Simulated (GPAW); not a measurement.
# Bands by layer and vacuum level of monolayer T-TaS2, part 4 of 4

Aim: the bands that angle-resolved photoemission would see on monolayer T-TaS2, and the vacuum level. The plain 1×1 cell leaves out the charge-density wave that the real sheet forms. Spin–orbit coupling is left out of the bands unless a step names it.

GPAW 26.7.0; DFT, PBEsol, PAW datasets of GPAW, plane waves, scalar-relativistic.

So far: The structure; The crystal that the slab is cut from; Relaxation; Bands by layer.

## Step 4: Bands by layer (continued)

Peaks of A(k,E) at the labelled points: for each region the eleven nearest the zero at most, each over 6 % of that point's highest, and the highest may be left out; weight and spread sum the levels within three half widths or 0.3 eV, so near peaks share levels. Peaks of the spectral function, the first 40 of 55 rows:

```csv
point,weight on,E (eV),A (1/eV),weight near the peak,rms spread of levels (eV)
K,total,-5.34,10.65,6,0.077
K,total,-3.58,10.85,6,0.071
K,total,1.34,5.879,6,0.151
K,total,1.62,9.27,6,0.151
K,top,-5.34,3.184,1.822,0.078
K,top,-3.58,3.453,1.984,0.074
K,top,1.62,1.734,0.948,0.12
K,middle,-5.32,1.079,0.556,0.063
K,middle,-3.6,1.788,0.848,0.023
K,middle,1.32,2.849,2.527,0.159
K,middle,1.62,3.506,2.527,0.159
Γ,total,-6.26,4.297,2,0
Γ,total,-3.9,8.594,4,0
Γ,total,-2.62,4.444,2,0
Γ,total,-0.74,8.876,4,0
Γ,total,0.06,9.467,6,0.164
Γ,total,0.38,5.8,6,0.164
Γ,top,-6.26,1.08,0.503,0
Γ,top,-3.9,1.551,0.717,0
Γ,top,-2.62,1.297,0.591,0
Γ,top,-0.74,3.176,1.474,0
Γ,top,0.06,1.019,0.862,0.171
Γ,top,0.4,1.269,0.862,0.171
Γ,middle,-6.26,1.585,0.74,0
Γ,middle,-3.9,2.777,1.301,0
Γ,middle,-2.62,0.515,0.217,0
Γ,middle,-0.74,0.382,0.11,0
Γ,middle,0.06,3.875,2.084,0.125
M,total,-6.82,4.304,2,0
M,total,-4.86,4.745,2,0
M,total,-4.34,5.129,4,0.213
M,total,-3.92,4.956,4,0.213
M,total,-2.82,4.557,2,0
M,total,-1.98,4.565,2,0
M,total,-1.12,4.444,2,0
M,total,2.42,4.55,2,0
M,total,2.98,4.549,2,0
M,top,-6.82,1.192,0.553,0
M,top,-4.86,1.716,0.743,0
M,top,-4.34,1.459,1.104,0.213
```

From the Fermi level. Planar mean, electrostatic potential against z:

z (Å), planar mean, electrostatic potential (eV) and a bar from the least value:
```
        0        5.1 ##############################
        1        5.1 ##############################
        2        5.1 ##############################
        3        5.1 ##############################
        4        5.1 ##############################
        5        5.1 ##############################
        6        4.7 ##############################
        7       -3.7 ####################
        8       -7.9 ###############
        9      -21.0 
       10       -7.4 ################
       11       -4.9 ##################
       12        4.6 #############################
       13        5.1 ##############################
       14        5.1 ##############################
       15        5.1 ##############################
       16        5.1 ##############################
       17        5.1 ##############################
```

The DOS has structure finer than the step of the table below, so its rows give means over 0.5 eV, whole bins alone (the curve runs from -16.1 to 5.05 eV). Peaks (eV: height): -13.15: 5.16, -5.05: 4.27, -3.85: 6.19, -2.65: 3.22, 2.25: 2.90, 3.75: 2.80, 4.95: 3.41.

DOS against E, zero at the Fermi level; means over each step:

```csv
E (eV),DOS (states/eV/cell)
-15.5,0
-15.0,0.0467
-14.5,0.468
-14.0,0.605
-13.5,1.69
-13.0,4.09
-12.5,1.10
-12.0,4.0e-4
-11.5,0
-11.0,0
-10.5,0
-10.0,0
-9.5,0
-9.0,0
-8.5,0
-8.0,0
-7.5,0
-7.0,0.118
-6.5,0.789
-6.0,1.55
-5.5,2.03
-5.0,3.17
-4.5,2.13
-4.0,4.47
-3.5,2.66
-3.0,1.84
-2.5,2.72
-2.0,1.92
-1.5,0.448
-1.0,0.567
-0.5,1.11
0.0,1.51
0.5,1.17
1.0,1.72
1.5,1.67
2.0,1.59
2.5,2.12
3.0,0.849
3.5,2.34
4.0,2.19
4.5,1.39
```

Electrostatic potential energy averaged over the atom's compensation charge by atom:

```csv
atom,electrostatic potential energy averaged over the atom's compensation charge (eV)
S1,-188
Ta2,-93
S3,-188
```

States with weight above 0.08 nearest the zero at K of the zone, within the window kept, -6.8 to 4.0 eV (levels that the program groups as degenerate share a row):

```csv
E (eV),"weight, total","weight, top","weight, middle",spin
-5.32,1.00,0.01,0.11,down
-5.32,1.00,0.01,0.11,up
-3.61,2.00,0.58,0.41,down
-3.61,2.00,0.58,0.41,up
-3.46,1.00,0.41,0.01,down
-3.46,1.00,0.41,0.01,up
1.31,1.00,0.08,0.54,down
1.31,1.00,0.08,0.54,up
1.63,2.00,0.39,0.73,down
1.63,2.00,0.39,0.73,up
```

States with weight above 0.08 nearest the zero at Γ of the zone, within the window kept, -6.8 to 4.0 eV (levels that the program groups as degenerate share a row):

```csv
E (eV),"weight, total","weight, top","weight, middle",spin
-3.90,2.00,0.36,0.65,down
-3.90,2.00,0.36,0.65,up
-2.63,1.00,0.29,0.11,down
-2.63,1.00,0.29,0.11,up
-0.75,2.00,0.74,0.06,down
-0.75,2.00,0.74,0.06,up
0.06,2.00,0.17,0.89,down
0.06,2.00,0.17,0.89,up
0.41,1.00,0.26,0.16,down
0.41,1.00,0.26,0.16,up
```

States with weight above 0.08 nearest the zero at M of the zone, within the window kept, -6.8 to 4.0 eV (levels that the program groups as degenerate share a row):

```csv
E (eV),"weight, total","weight, top","weight, middle",spin
-2.83,1.00,0.31,0.14,down
-2.83,1.00,0.31,0.14,up
-1.98,1.00,0.37,0.04,down
-1.98,1.00,0.37,0.04,up
-1.12,1.00,0.24,0.20,down
-1.12,1.00,0.24,0.20,up
2.42,1.00,0.02,0.70,down
2.42,1.00,0.02,0.70,up
2.98,1.00,0.06,0.60,down
2.98,1.00,0.06,0.60,up
```

The largest force component on a free atom is 0.007 eV/Å, so the atoms are at rest for these settings too. The starting moments died away, so the state found is non-magnetic.

## Step 5: Maps in the surface zone

Analysers record intensity over the zone at fixed energy, so the same weights are taken on a square grid of wave vectors.

File run.py:

```python
import json
import numpy as np
from ase import Atoms
from ase.parallel import paropen
from gpaw import GPAW, PW, FermiDirac, Mixer, MixerDif, setup_paths

setup_paths.insert(0, '.')
atoms = Atoms(['S', 'Ta', 'S'],
              cell=[[3.359825, 0.0, 0.0], [-1.679912, 2.909693, 0.0], [0.0, 0.0, 18.047246]],
              scaled_positions=[[0.666667, 0.333333, 0.584205], [0.0, -0.0, 0.499996], [0.333333, 0.666667, 0.415754]],
              pbc=(True, True, True),
              magmoms=[0.0, -0.6, 0.0])
params = dict(mode=PW(420),
              xc='PBEsol',
              kpts={'size': (12, 12, 1), 'gamma': True},
              occupations=FermiDirac(0.05),
              nbands=-8,
              maxiter=200,
              txt='gs.txt',
              mixer=MixerDif(0.05, 8, 80))
atoms.calc = calc = GPAW(**params)
atoms.get_potential_energy()
ef = calc.get_fermi_level()
nk, ns = len(calc.get_ibz_k_points()), calc.get_number_of_spins()
out = dict(free=atoms.get_potential_energy(force_consistent=True), ef=ef, nel=calc.get_number_of_electrons(), cell=atoms.cell[:], frac=atoms.get_scaled_positions(wrap=False),
           eig=[[calc.get_eigenvalues(k, s) for k in range(nk)] for s in range(ns)], forces=atoms.get_forces(apply_constraint=False), moments=atoms.get_magnetic_moments())
out['v'] = calc.get_electrostatic_potential().mean(axis=(0, 1))
kpts = [[0.283993, -0.262077, 0.0], [0.373494, -0.306827, 0.0], [0.462995, -0.351578, 0.0], [-0.447504, -0.396328, 0.0], ..., [0.0, 0.0, 0.0]]  # list cut here
bands = calc.fixed_density(kpts=kpts, symmetry='off', txt='bands.txt', convergence={'bands': -2})
out['band_e'] = [[bands.get_eigenvalues(k, s) for k in range(len(kpts))] for s in range(ns)]
bands.write('bands.gpw', mode='all')
with paropen('out.json', 'w') as f:
    json.dump(out, f, default=lambda a: a.tolist())
```

The run is started by

```bash
gpaw-setup -f PBEsol S > setup.log
gpaw-setup -f PBEsol Ta > setup.log
OMP_NUM_THREADS=1 mpirun -n 4 gpaw python run.py > run.log
```

Numbers of over 12 decimals in the logs are rounded to 6 here.

What it wrote:

```text
__  _  _
 | _ |_)|_||  |
 |__||  | ||/\| - 26.7.0

units:  Angstrom and eV
cores:  4
OpenMP: True

Versions:

Paths:

Git-hashes:

OMP_NUM_THREADS: 1

Environment variables:
  GPAW_CPUPY:          False
  GPAW_DEBUG:          False
  GPAW_MPI_BACKEND:    cgpaw
  GPAW_MPI_OPTIONS:    None
  GPAW_NO_C_EXTENSION: False
  GPAW_NO_GPU_MPI:     False
  GPAW_TRACE:          False
  GPAW_USE_GPUS:       False

Input parameters:
  mode=PW(ecut=420.0),
  kpts=MonkhorstPack(size=(12, 12, 1), gamma=True),
  maxiter=200,
  mixer=Pulay(name='pulay', nmaxold=8, beta=0.05, weight=80, sigma=0.015, g_ss=None),
  nbands=-8,
  occupations=Occupations(name='fermi-dirac', width=0.05, fixmagmom=False),
  xc=XC(name='PBEsol')

Diagonalizing LCAO Hamiltonian
Converting LCAO to pw mode

            S

       Ta
         S

Atoms  # Å, Bohr magnetons
|   | symbol |         x |        y |         z |    initial magnetic moments |
|---|--------|-----------|----------|-----------|-----------------------------|
| 0 |      S |  1.679914 | 0.969897 | 10.543291 | ( 0.0000,  0.0000,  0.0000) |
| 1 |     Ta |  0.000000 | 0.000000 |  9.023551 | ( 0.0000,  0.0000, -0.6000) |
| 2 |      S | -0.000001 | 1.939796 |  7.503215 | ( 0.0000,  0.0000,  0.0000) |

Unit cell  # Å
| periodic |         x |        y |         z |   lengths |     angles |
|----------|-----------|----------|-----------|-----------|------------|
|      yes |  3.359825 | 0.000000 |  0.000000 |  3.359825 |  90.000000 |
|      yes | -1.679912 | 2.909693 |  0.000000 |  3.359824 |  90.000000 |
|      yes |  0.000000 | 0.000000 | 18.047246 | 18.047246 | 119.999999 |

Number of symmetries: 1
Symmetry operations  # r_c * U_cc + t_c -> r_c
|   | kind |            matrix            |
|---|------|------------------------------|
| 0 |  E   |  1, 0, 0,  0, 1, 0,  0, 0, 1 |

BZ-sampling:
  Number of BZ points: 144
  Number of IBZ points: 74

  Monkhorst-Pack size: [12, 12, 1]
  Monkhorst-Pack shift: [0.041667, 0.041667, 0.0]

K-points  # in reciprocal-cell coordinates
|     |                                coordinates |     weight |
|-----|--------------------------------------------|------------|
|   0 | ( -0.00000000,  -0.00000000,   0.00000000) | 0.00694444 |
|   1 | ( -0.00000000,   0.08333333,   0.00000000) | 0.01388889 |
|   2 | ( -0.00000000,   0.16666667,   0.00000000) | 0.01388889 |
|   3 | ( -0.00000000,   0.25000000,   0.00000000) | 0.01388889 |
|   4 | ( -0.00000000,   0.33333333,   0.00000000) | 0.01388889 |
|   5 | ( -0.00000000,   0.41666667,   0.00000000) | 0.01388889 |
|   6 | ( -0.00000000,   0.50000000,   0.00000000) | 0.00694444 |
|   7 | (  0.08333333,  -0.41666667,   0.00000000) | 0.01388889 |
|   8 | (  0.08333333,  -0.33333333,   0.00000000) | 0.01388889 |
|   9 | (  0.08333333,  -0.25000000,   0.00000000) | 0.01388889 |
| ... |                                            |            |
|  73 | (  0.50000000,   0.50000000,   0.00000000) | 0.00694444 |

Plane wave coefficients: 3517
Cutoff: 420.0 eV

Spin-components: 2 (collinear spins)
Bands:           21
Projectors:      16
Spin-degeneracy: 1
Datatype:        complex128

  Storage: CPU
  Wave functions: 174_893_376 bytes (43_723_344 per core)
  Projectors: 95_774_944 bytes (23_943_736 per core)

Parallelization:
  kpt:    4
  domain: 1
  band:   1

Density:
  Valence electrons: 25.0
  Components: 2
  Grid points: [16 16 90]
  Charge: 0.0  # |e|

Potential:
  Grid points: [16 16 90]

species:
  S:
    name:    Sulfur
    Z:       16.0
    valence: 6
    core:    10
    charge:  0.0  # [|e|]
    compensation charges:
      type: gauss
      rc: 0.24  # [Å]
      lmax: 2
    cutoffs:
      filter: 1.77  # [Å]
      core: 1.66  # [Å]
    projectors
    | kind |    occ | energy [eV] | rcut [Å] |
    |------|--------|-------------|----------|
    |   3s |  2.000 |     -17.192 |    0.974 |
    |   3p |  4.000 |      -6.978 |    0.979 |
    |    s |        |      10.020 |    0.974 |
    |    p |        |      20.234 |    0.979 |
    |    d |        |       0.000 |    0.900 |

    Using partial waves for S as LCAO basis

  Ta:
    name:    Tantalum
    Z:       73.0
    valence: 13
    core:    60
    charge:  0.0  # [|e|]
    compensation charges:
      type: gauss
      rc: 0.42  # [Å]
      lmax: 2
    cutoffs:
      filter: 2.36  # [Å]
      core: 3.45  # [Å]
    projectors
    | kind |    occ | energy [eV] | rcut [Å] |
    |------|--------|-------------|----------|
    |   5s |  2.000 |     -72.818 |    1.365 |
    |   6s |  2.000 |      -5.457 |    1.365 |
    |   5p |  6.000 |     -39.444 |    1.349 |
    |   6p |  0.000 |      -1.369 |    1.349 |
    |   5d |  3.000 |      -3.632 |    1.307 |
    |    d |        |      23.579 |    1.307 |

    Using partial waves for Ta as LCAO basis

Reference energy: -445726.538969  # eV

eigensolver:
  PPCG
  Converge bands: occupied
  niter=2

density mixing:
  Pulay-Mixer
  Linear mixing parameters: 0.05
  Old densities: 8
  Fourier metric: weight=80, sigma=0.015

occupation numbers:
  Fermi-Dirac:
    width: 0.0500  # eV

poisson solver:
  ecut: 3360.0  # eV

xc functional:
  name: PBEsol with 2 nearest neighbor stencil

Initialization done in: 1.799 s

convergence criteria:
- Maximum [total energy] change in last 3 cyles: 0.0005 eV / valence electron
- Maximum integral of absolute [dens]ity change: 0.0001 electrons / valence electron
- Maximum integral of absolute [eigenst]ate change: 4e-08 eV^2 / valence electron
maximum number of iterations: 200

SCF iterations
|iter     |     time |      energy | eigst |  dens |  magmom |
|---------|----------|-------------|-------|-------|---------|
|iter:   1|       0s |  -22.983922 | +0.23 |       |  -0.5989|
|iter:   2|       3s |  -22.908534 | -1.22 | -1.03 |  -0.5781|
|iter:   3|       7s |  -22.557721 | -1.52 | -1.08 |  -0.4692|
|iter:   4|      10s |  -22.525747 | -2.53 | -1.30 |  -0.4329|
|iter:   5|      14s |  -22.500298 | -2.02 | -1.36 |  -0.2984|
|iter:   6|      17s |  -22.503513 | -2.80 | -1.62 |  -0.1710|
|iter:   7|      21s |  -22.502275c| -3.21 | -1.97 |  -0.1305|
|iter:   8|      24s |  -22.502227c| -4.35 | -2.29 |  -0.1224|
|iter:   9|      28s |  -22.503020c| -4.42 | -2.34 |  -0.0800|
|iter:  10|      32s |  -22.503239c| -5.14 | -2.62 |  -0.0670|
|iter:  11|      35s |  -22.503241c| -5.62 | -2.69 |  -0.0661|
|iter:  12|      39s |  -22.503683c| -4.87 | -2.72 |  -0.0255|
|iter:  13|      42s |  -22.503676c| -5.64 | -3.05 |  -0.0243|
|iter:  14|      46s |  -22.503685c| -6.69 | -3.12 |  -0.0227|
|iter:  15|      49s |  -22.503741c| -5.59 | -3.15 |  -0.0080|
|iter:  16|      53s |  -22.503747c| -6.46 | -3.50 |  -0.0052|
|iter:  17|      57s |  -22.503752c| -6.48 | -3.62 |  -0.0009|
|iter:  18|      60s |  -22.503752c| -7.33 | -4.11c|  -0.0005|
|iter:  19|      62s |  -22.503752c| -7.93c| -4.45c|  -0.0004|

Converged in 19 steps
SCF loop duration: 65.551 s (3.450 s/step)
Energy contributions relative to reference atoms: (reference = -445726.538969)

Energy contributions:
  Kinetic:          17.107799
  Coulomb:         -19.548846
  Zero:             -0.161852
  External:          0.000000
  Xc:              -19.894242
  Entropy:          -0.013222
  Spinorbit:         0.000000
  ----------------------------
  Free energy:     -22.510363
  Extrapolated:    -22.503752

dipole moment: (-6.042396, -10.465446, 0.000062)  # |e|*Ang

Total magnetic moment: (0.000000, 0.000000, -0.000433)

Local magnetic moments
|        x |        y |         z |
|----------|----------|-----------|
| 0.000000 | 0.000000 | -0.000001 |  # S    0
| 0.000000 | 0.000000 | -0.000218 |  # Ta   1
| 0.000000 | 0.000000 | -0.000001 |  # S    2

Fermi level: -0.863
Eigenvalues  # (at kpt = [-0.000, -0.000, 0.000])
| band index |      eig [eV] | occ [0-1] |      eig [eV] | occ [0-1] |
|------------|---------------|-----------|---------------|-----------|
|          0 |       -69.519 |     1.000 |       -69.519 |     1.000 |
|        ... |               |           |               |           |
|          4 |       -15.618 |     1.000 |       -15.618 |     1.000 |
|          5 |       -14.098 |     1.000 |       -14.098 |     1.000 |
|          6 |        -7.120 |     1.000 |        -7.121 |     1.000 |
|          7 |        -4.767 |     1.000 |        -4.767 |     1.000 |
|          8 |        -4.767 |     1.000 |        -4.767 |     1.000 |
|          9 |        -3.492 |     1.000 |        -3.492 |     1.000 |
|         10 |        -1.611 |     1.000 |        -1.611 |     1.000 |
|         11 |        -1.611 |     1.000 |        -1.611 |     1.000 |
|         12 |        -0.805 |     0.238 |        -0.805 |     0.239 |
|         13 |        -0.805 |     0.238 |        -0.805 |     0.239 |
|         14 |        -0.457 |     0.000 |        -0.457 |     0.000 |
|         15 |         3.179 |     0.000 |         3.179 |     0.000 |
|         16 |         3.179 |     0.000 |         3.179 |     0.000 |
|         17 |         3.575 |     0.000 |         3.574 |     0.000 |
|         18 |         3.926 |     0.000 |         3.926 |     0.000 |
|         19 |         4.517 |     0.000 |         4.517 |     0.000 |
|         20 |         4.582 |     0.000 |         4.582 |     0.000 |

No gap
No difference between direct/indirect transitions

Forces  # eV/Ang
|        x |        y |        z |
|----------|----------|----------|
| -0.00002 |  0.00001 |  0.00643 |  # S    0
|  0.00000 | -0.00000 | -0.00722 |  # Ta   1
|  0.00002 | -0.00001 |  0.00089 |  # S    2

Force computation time: 0.273  # s

timing:  # [seconds]
  Total:  117.463  # ━━━━━━━━━━━━━━━━━━━━━━━━━━━━━━━━━━━━━━━━━━━━━━━━━━━━━━━━
  Init:     1.353  # ╸
  SCF:     65.551  # ━━━━━━━━━━━━━━━━━━━━━━━━━━━━━━━╸
  Forces:   0.273  #

Max RSS: 341.730  # MiB
```

Wall time 2 min (4 MPI ranks of Arm Neoverse V1, shared host); 7.9 min of CPU time.

A(k, E = +0.00 eV), top over kx and ky. Zero: Fermi level; centre [0, 0, 0]; axes [1, 0, 0], [0, 1, 0].

Ten even steps from '0' (0.018 eV⁻¹) to '9' (0.831 eV⁻¹):
```
00281021012018200
75100041014000157
73100041014000137
01371021012017310
00005212021250000
70000337173300007
18200054645000281
00283256665238200
00002345954320000
00283256665238200
18200054645000281
70000337173300007
00005212021250000
01371021012017310
73100041014000137
75100041014000157
00281021012018200
```
Columns: kx (Å⁻¹) from -1.34 to 1.34; rows upwards: ky (Å⁻¹) from -1.34 to 1.34.

A(k, E = -0.50 eV), top over kx and ky. Zero: Fermi level; centre [0, 0, 0]; axes [1, 0, 0], [0, 1, 0].

Ten even steps from '_' (0.01 eV⁻¹) to '@' (1.03 eV⁻¹):
```
==**--________**..**________--**==
..____________##__##____________..
..____________##__##____________..
++**::________**..**________::**++
==....**..____--::--____..**....==
..**..__::::__..**..__::::__..**..
____====..==..........==..====____
________::--::..::..::--::________
____________..::@@::..____________
________::--::..::..::--::________
____====..==..........==..====____
..**..__::::__..**..__::::__..**..
==....**..____--::--____..**....==
++**::________**..**________::**++
..____________##__##____________..
..____________##__##____________..
==**--________**..**________--**==
```
Columns: kx (Å⁻¹) from -1.34 to 1.34; rows upwards: ky (Å⁻¹) from -1.34 to 1.34.

Levels are drawn here with a half width of 0.2 eV, so heights of A(k,E) don't compare between steps with other widths.

In the map at +0.00 eV the intensity peaks 0.00 Å⁻¹ from the map's centre (the map runs past the first zone), and 33 % of the points pass 30 % of that peak; the grid step of 0.17 Å⁻¹ is coarse against sharp contours.

## Step 6: Summary of results

* work function: 5.08 eV

What this shows: The Fermi level of monolayer T-TaS2 lies 5.08 eV below the vacuum. The structure comes from a computed Materials Project entry, not from a measurement. This material forms a charge-density wave below an ordering temperature, which the 1×1 cell can't hold. The in-plane lattice is the parent's, not this functional's own. Small or evenly spaced maxima in the DOS and spectra can be ripples of the k-mesh. Spin–orbit coupling is left out, which matters for the heavy atoms here.

[Logs are printed without paths, hosts, clocks, repeated set-up lines and the standing remarks that a program may print on its own settings, such as how far it seeks lower states.]

[Hosts, paths, dates, database ids (printed as entryN), source tags and the programs' standing remarks are cut or masked in the printed files.]

[Maps of the electrostatic potential energy from the unnamed code leave out the sawtooth potential of an applied field or a dipole correction, so their vacuum need not be flat; work functions include it.]
